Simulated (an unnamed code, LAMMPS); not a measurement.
# Amorphous polyisobutylene (as short chains C10H22) at 250 K (128 atoms): cost and accuracy of settings

Aim: see how far forces, energy, pressure and gap of amorphous polyisobutylene (as short chains C10H22) at 250 K (128 atoms) move when the settings change, and what each change costs. A setting counts as converged where the r.m.s. difference of forces stays under 1 % of the r.m.s. force.

Method: Kohn-Sham DFT, PBE+D4, PAW (set soft_2), plane waves, in the unnamed code.

This is a report of a sequence of runs, with most program output left out.

## (1) Set-up

The cell holds 128 atoms: 40 C and 88 H. Its edges and angles: a = 10.218 Å, b = 10.218 Å, c = 10.218 Å, α = 90.0°, β = 90.0°, γ = 90.0°. 4 polyisobutylene chains of 2 units with methyl end groups placed at random, at 0.886 g/cm³; overlaps pushed apart, then 20 ps at 800 K with MMFF94 bonds, angles, torsions, charges and radii (Halgren, J. Comput. Chem. 17, 490 (1996)) in harmonic and 12-6 forms. Snapshot after 30 ps at 250 K and fixed volume.

Limits known from the start: The network of contacts between molecules at the start is that of the classical potential that made the cell, and needn't be the one that DFT or experiment would give. The density was typed from a rule of thumb and may lie off the real one at this temperature. Only the Γ point is sampled in the main run, in a cell whose shortest periodic width is 10 Å.

## (2) How the cell was made

A classical potential makes the cell.

This step: classical MD, MMFF94 bonds, angles, torsions, charges and radii (Halgren, J. Comput. Chem. 17, 490 (1996)) in harmonic and 12-6 forms; charges of ions scaled by 0.8 (LAMMPS 22 Jul 2025 - Update 4).

Contents of in.lmp:

```
# amorphous polyisobutylene
units real
atom_style full
boundary p p p
bond_style harmonic
angle_style harmonic
dihedral_style opls
improper_style harmonic
special_bonds lj 0 0 0.5 coul 0 0 0.75
read_data data.lmp
neigh_modify delay 0 every 1 check yes one 4000
comm_modify cutoff 12.0
timestep 0.5
thermo_style custom step time temp pe press density
thermo_modify norm yes
# push overlapping molecules apart
pair_style soft 2.6
pair_coeff * * 0.0
variable a equal ramp(1,60)
fix ad all adapt 1 pair soft a * * v_a
velocity all create 800 880683 mom yes dist gaussian
fix lim all nve/limit 0.03
fix lan all langevin 800 800 50 880684 zero yes
thermo 1000
run 3000 post no
unfix ad
pair_style lj/cut 9.0
pair_modify mix arithmetic tail yes
pair_coeff 1 1 0.0678 3.3680   # C
pair_coeff 2 2 0.0216 2.5400   # H
thermo 100
minimize 1e-5 1e-3 300 3000
reset_timestep 0
velocity all create 800 880685 mom yes dist gaussian
# [... 13 lines left out ...]
compute msd all msd com yes
thermo 7500
fix md all nvt temp 250 250 100
run 30000 post no
print "== T250: mean square displacement over the hold $(c_msd[4]:%.2f) A^2"
unfix md
uncompute msd
write_dump all custom T250.dump id type xs ys zs modify sort id
```

Started as:

```bash
$ lmp -in in.lmp -log none -nocite
```

The input also reads data.lmp (atoms, bonds and types; not printed here).

## (3) Plane-wave single point

The first run fixes the reference, at a cutoff of 420 eV.

Contents of input.yaml:

```yaml
crystal:
  lattice:
    - [10.21753, 0.0, 0.0]
    - [0.0, 10.21753, 0.0]
    - [0.0, 0.0, 10.21753]
  atoms:
    - { symbol: C, position: [0.05906, 0.48441, 0.64336] }
    - { symbol: C, position: [0.91755, 0.48846, 0.60066] }
    - { symbol: C, position: [0.8663, 0.63046, 0.58915] }
    - { symbol: C, position: [0.94206, 0.69226, 0.47788] }
    - { symbol: C, position: [0.90249, 0.71294, 0.70461] }
    - { symbol: C, position: [0.7151, 0.64014, 0.57645] }
    - { symbol: C, position: [0.64198, 0.54367, 0.4839] }
    - { symbol: C, position: [0.70458, 0.52933, 0.35332] }
    - { symbol: C, position: [0.62053, 0.4107, 0.54629] }
    - { symbol: C, position: [0.5092, 0.61333, 0.45143] }
    - { symbol: H, position: [0.07928, 0.5431, 0.72928] }
    - { symbol: H, position: [0.07436, 0.38877, 0.68531] }
    - { symbol: H, position: [0.12962, 0.49849, 0.5702] }
    - { symbol: H, position: [0.85663, 0.45279, 0.67396] }
    - { symbol: H, position: [0.89812, 0.42497, 0.51874] }
    - { symbol: H, position: [0.90554, 0.78979, 0.46013] }
    - { symbol: H, position: [0.04526, 0.70701, 0.50479] }
    - { symbol: H, position: [0.93592, 0.64565, 0.38633] }
    - { symbol: H, position: [0.83788, 0.79648, 0.71801] }
    - { symbol: H, position: [0.88002, 0.65095, 0.79381] }
    - { symbol: H, position: [0.01153, 0.73508, 0.6983] }
    - { symbol: H, position: [0.67078, 0.62466, 0.67291] }
    - { symbol: H, position: [0.69043, 0.73988, 0.54644] }
    - { symbol: H, position: [0.72928, 0.62369, 0.31898] }
    - { symbol: H, position: [0.63244, 0.4917, 0.2843] }
    - { symbol: H, position: [0.79266, 0.46624, 0.35534] }
    - { symbol: H, position: [0.70288, 0.35222, 0.58013] }
    - { symbol: H, position: [0.57213, 0.34834, 0.47306] }
    - { symbol: H, position: [0.55885, 0.41015, 0.63174] }
    - { symbol: H, position: [0.45599, 0.63951, 0.53781] }
    - { symbol: H, position: [0.44921, 0.54601, 0.39891] }
    - { symbol: H, position: [0.51065, 0.69622, 0.38634] }
    [... 90 atom lines left out ...]
    - { symbol: H, position: [0.62421, 0.41311, 0.05304] }
    - { symbol: H, position: [0.63721, 0.56519, 0.97026] }
    - { symbol: H, position: [0.63991, 0.4268, 0.87425] }
    - { symbol: H, position: [0.31034, 0.5897, 0.81272] }
    - { symbol: H, position: [0.4538, 0.66863, 0.84747] }
    - { symbol: H, position: [0.4602, 0.54447, 0.74338] }
kpoints:
  mp_grid: { grid: [1, 1, 1] }
hamiltonian:
  xc: pbe
  dispersion: d4
scf:
  occupations: { method: fermi_dirac, width: 0.05 }
output:
  forces: true
  stress: true
  populations: true
  dos:
    method: { smearing: { sigma: 0.1 } }
    de: 0.1
    projected: { site_lists: { C: [C], H: [H] } }
  eigenvalues: true
  write_density: true
  write_potential: true
  volumetric_format: npy
```

Started as:

```bash
$ dft run input.yaml --threads 4 --pin off --max-ram 8192MiB --backend cpu --events-out ev --progress --plain --runs-dir out
```

The job ended after 12 s (4 threads of Arm Neoverse V2, shared host; peak memory 1.1 GiB; 44 s of CPU time).

The program notes that the exchange-correlation potential is rough where the density is thin.

The run gave:

```yaml
free_energy: -11458.0431 eV
free_energy_per_atom: -89.5160 eV/atom
scf_cycles: 8
pressure: 3.397 GPa
r_m_s_force_component: 0.7408 eV/Å
longest_force: 3.136 eV/Å
fermi_energy: 1.159 eV
spacing_of_highest_filled_and_lowest_empty_level: 5.688 eV
spilling_of_the_projection: 0.0108
```

The r.m.s. force component of 0.74 eV/Å and the pressure of 3.4 GPa set the scale for the differences below.

## (4) K-mesh 2×2×2

Large cells are often run on few k-points; this run checks whether the reference had enough.

Edit input.yaml of step 3 so:

```diff
@@ -8,3 +8,3 @@
 kpoints:
-  mp_grid: { grid: [1, 1, 1] }
+  mp_grid: { grid: [2, 2, 2] }
 hamiltonian:
@@ -23,4 +23 @@
   eigenvalues: true
-  write_density: true
-  write_potential: true
-  volumetric_format: npy
```

It took 67 s on 4 threads; peak memory 5.4 GiB; 4.4 min of CPU time.

Forces differ from the reference by 5.4 meV/Å r.m.s., 0.73 % of their size, within a tolerance of 1 %; the energy by -0.36 meV/atom and the gap by -0.061 eV. It took 67 s and 8 cycles; the reference's time can't be set against it, since the two runs asked for unlike analyses.

## (5) Functional BLYP+D4

BLYP pairs Becke exchange with LYP correlation, a common choice for molecules and liquids; it tends to underbind solids. Besides, the parameters of the dispersion term change with the functional.

This step: Kohn-Sham DFT, BLYP+D4, PAW (set soft_2), plane waves (unnamed code).

input.yaml, the sections that differ from step 4:

```yaml
kpoints:
  mp_grid: { grid: [1, 1, 1] }
hamiltonian:
  xc: blyp
  dispersion: d4
output:
  forces: true
  stress: true
  populations: intrinsic
  dos:
    method: { smearing: { sigma: 0.15 } }
    de: 0.1
    projected: { site_lists: { C: [C], H: [H] } }
  eigenvalues: true
# crystal, scf: as in step 4
```

Elapsed: 11 s, on 4 threads; peak memory 1.1 GiB; 43 s of CPU time.

Forces differ from the reference by 118 meV/Å r.m.s., 16 % of their size; the pressure by -0.10 GPa and the gap by +0.072 eV.

## (6) Dispersion D3(BJ)

One dispersion term is swapped for another; the reference holds D4. Such a term doesn't depend on the density, so the levels stay.

This step: Kohn-Sham DFT, PBE+D3(BJ), PAW (set soft_2), plane waves (unnamed code).

input.yaml, the sections that differ from step 5:

```yaml
hamiltonian:
  xc: pbe
  dispersion: d3bj
output:
  forces: true
  stress: true
  populations: true
  dos:
    method: { smearing: { sigma: 0.08 } }
    de: 0.1
    projected: { site_lists: { C: [C], H: [H] } }
  eigenvalues: true
# crystal, kpoints, scf: as in step 5
```

Run time: 8 s. Hardware: 4 threads; peak memory 1.1 GiB; 30 s of CPU time.

Forces differ from the reference by 4.0 meV/Å r.m.s., 0.54 % of their size; the pressure by -0.15 GPa.

## (7) Cutoff 200 eV

The basis is cut, and this run measures the price in accuracy. It goes from 420 to 200 eV.

This step: Kohn-Sham DFT, PBE+D4, PAW (set soft_2), plane waves (unnamed code).

Edit input.yaml of step 6 so:

```diff
@@ -11,3 +11,3 @@
   xc: pbe
-  dispersion: d3bj
+  dispersion: d4
 scf:
@@ -17,3 +17,3 @@
   stress: true
-  populations: true
+  populations: intrinsic
   dos:
@@ -23 +23,3 @@
   eigenvalues: true
+basis:
+  ecutwfc: "200 eV"
```

It took 6.8 s on 4 threads; peak memory 0.54 GiB.

The program notes that the cutoff lies under the one recommended for these potentials.

Forces differ from the reference by 406 meV/Å r.m.s., 55 % of their size, far over a tolerance of 1 %; the energy by +627 meV/atom, the pressure by +3.8 GPa and the gap by -0.21 eV. The setting is coarser than the default on purpose.

## (8) Other settings

Changed here: basis.ecutrho_ratio = 9, scf.convergence.dr2_threshold = 1e-08, scf.mixing.algorithm = "anderson", scf.mixing.beta = 0.9 and scf.mixing.ndim = 16.

input.yaml, the sections that differ from step 7:

```yaml
scf:
  occupations: { method: fermi_dirac, width: 0.05 }
  mixing: { algorithm: anderson, beta: 0.9, ndim: 16 }
  convergence: { dr2_threshold: 1.0e-08 }
output:
  forces: true
  stress: true
  populations: true
  dos:
    method: { smearing: { sigma: 0.1 } }
    de: 0.1
    projected: { site_lists: { C: [C], H: [H] } }
  eigenvalues: true
basis:
  ecutrho_ratio: 9
# crystal, kpoints, hamiltonian: as in step 7
```

Elapsed: 13 s, on 4 threads; peak memory 1.7 GiB.

Forces differ from the reference by 0.018 meV/Å r.m.s., 0.0024 % of their size, well within a tolerance of 1 %.

## (9) What each setting buys

Differences are against the plane-wave reference (Kohn-Sham DFT, PBE+D4, PAW (set soft_2), plane waves), whose r.m.s. force component is 0.741 eV/Å. Energies are set beside the reference only for runs with its functional, potentials and electron count. The program adds a Pulay correction for the finite basis to its stress, so pressure follows the cutoff otherwise than in a code without one. Times are for 4 threads of Arm Neoverse V2, shared host. The reference's time includes grids, which some other runs skip.

```
                                                                                                                                              run  Δ force, r.m.s. (meV/Å)  share of r.m.s. force (%)  Δ energy (meV/atom)  Δ pressure (GPa)  Δ gap (eV)  cycles   time  host memory (GiB)
                                                                                                                                        reference                        -                          -                    -                 -           -       8   12 s                1.1
                                                                                                                                     k-mesh 2×2×2                     5.40                      0.729               -0.364           -0.0072     -0.0611       8   67 s                5.4
                                                                                                                               functional BLYP+D4                      118                       15.9                    -            -0.102      0.0724       8   11 s                1.1
                                                                                                                                dispersion D3(BJ)                     3.97                      0.536                    -            -0.153           0       8    8 s                1.1
                                                                                                                                    cutoff 200 eV                      406                       54.8                  627              3.83      -0.210       8  6.8 s               0.54
basis.ecutrho_ratio = 9, scf.convergence.dr2_threshold = 1e-08, scf.mixing.algorithm = "anderson", scf.mixing.beta = 0.9 and scf.mixing.ndim = 16                    0.018                     0.0024              -0.0013                 0           0       9   13 s                1.7
```

## (10) The reference in detail

With the settings judged, the reference run is read for its physics.

Length of the force by element:

```
element  coordination  atoms  mean length of the force (eV/Å)  spread   least  most
      C           all     40                             1.63   0.655   0.224  3.14
      H           all     88                            0.850   0.514  0.0669  2.71
```

Löwdin charges by element (they lack the spilled electrons, 0.021 e an atom on average):

```
element  coordination  atoms  mean charge (e)  spread   least   most
      C           all     40           -0.311   0.214  -0.482  0.100
      H           all     88            0.172  0.0112   0.144  0.204
```

Density of states as counts of states in windows of 1 eV (from the Fermi level), total and the larger projections:

```
from (eV)  to (eV)  total   C p   H s  C s
      -14      -13   16.6   3.1   5.3  7.9
      -13      -12   15.4   2.9   4.8  7.5
      -12      -11    8.0   2.0   2.7  3.2
      -11      -10    0.0   0.0   0.0  0.0
      -10       -9   11.2   5.3   2.8  2.9
       -9       -8    4.9   2.4   1.4  1.0
       -8       -7   29.8  20.9   7.6  0.7
       -7       -6   28.0  19.0   8.2  0.5
       -6       -5   32.1  20.6  10.9  0.3
       -5       -4   44.1  28.0  15.5  0.3
       -4       -3   25.8  18.5   6.8  0.4
       -3       -2    8.1   6.2   1.7  0.1
       -2        2    0.0   0.0   0.0  0.0
        2        3    1.9   0.1   0.8  0.6
        3        4    7.6   1.1   2.9  1.2
        4        5   21.0   3.8   7.9  2.6
```

Between -18 and -14 eV lie 24 more states.

The levels nearest the highest filled one (over half full), pooled over k-points and spins:

```
level less the highest filled one (eV)  occupation
                                -0.296           2
                                -0.248           2
                                -0.114           2
                               -0.0573           2
                               -0.0384           2
                                     0           2
                                  5.69           0
                                  6.46           0
                                  6.63           0
                                  6.76           0
                                  6.80           0
                                  6.83           0
```

(Part 1 of 2 ends here.)

[Logs are printed without paths, hosts, clocks, repeated set-up lines and the standing remarks that a program may print on its own settings, such as how far it seeks lower states.]

[Hosts, paths, dates, database ids (printed as entryN), source tags and the programs' standing remarks are cut or masked in the printed files.]

[The MMFF94 radii named for the starting cell were scaled by 0.96; in molecules described by MMFF94, hydrogen bound to N, O or S took a small fixed 12-6 site in their place.]
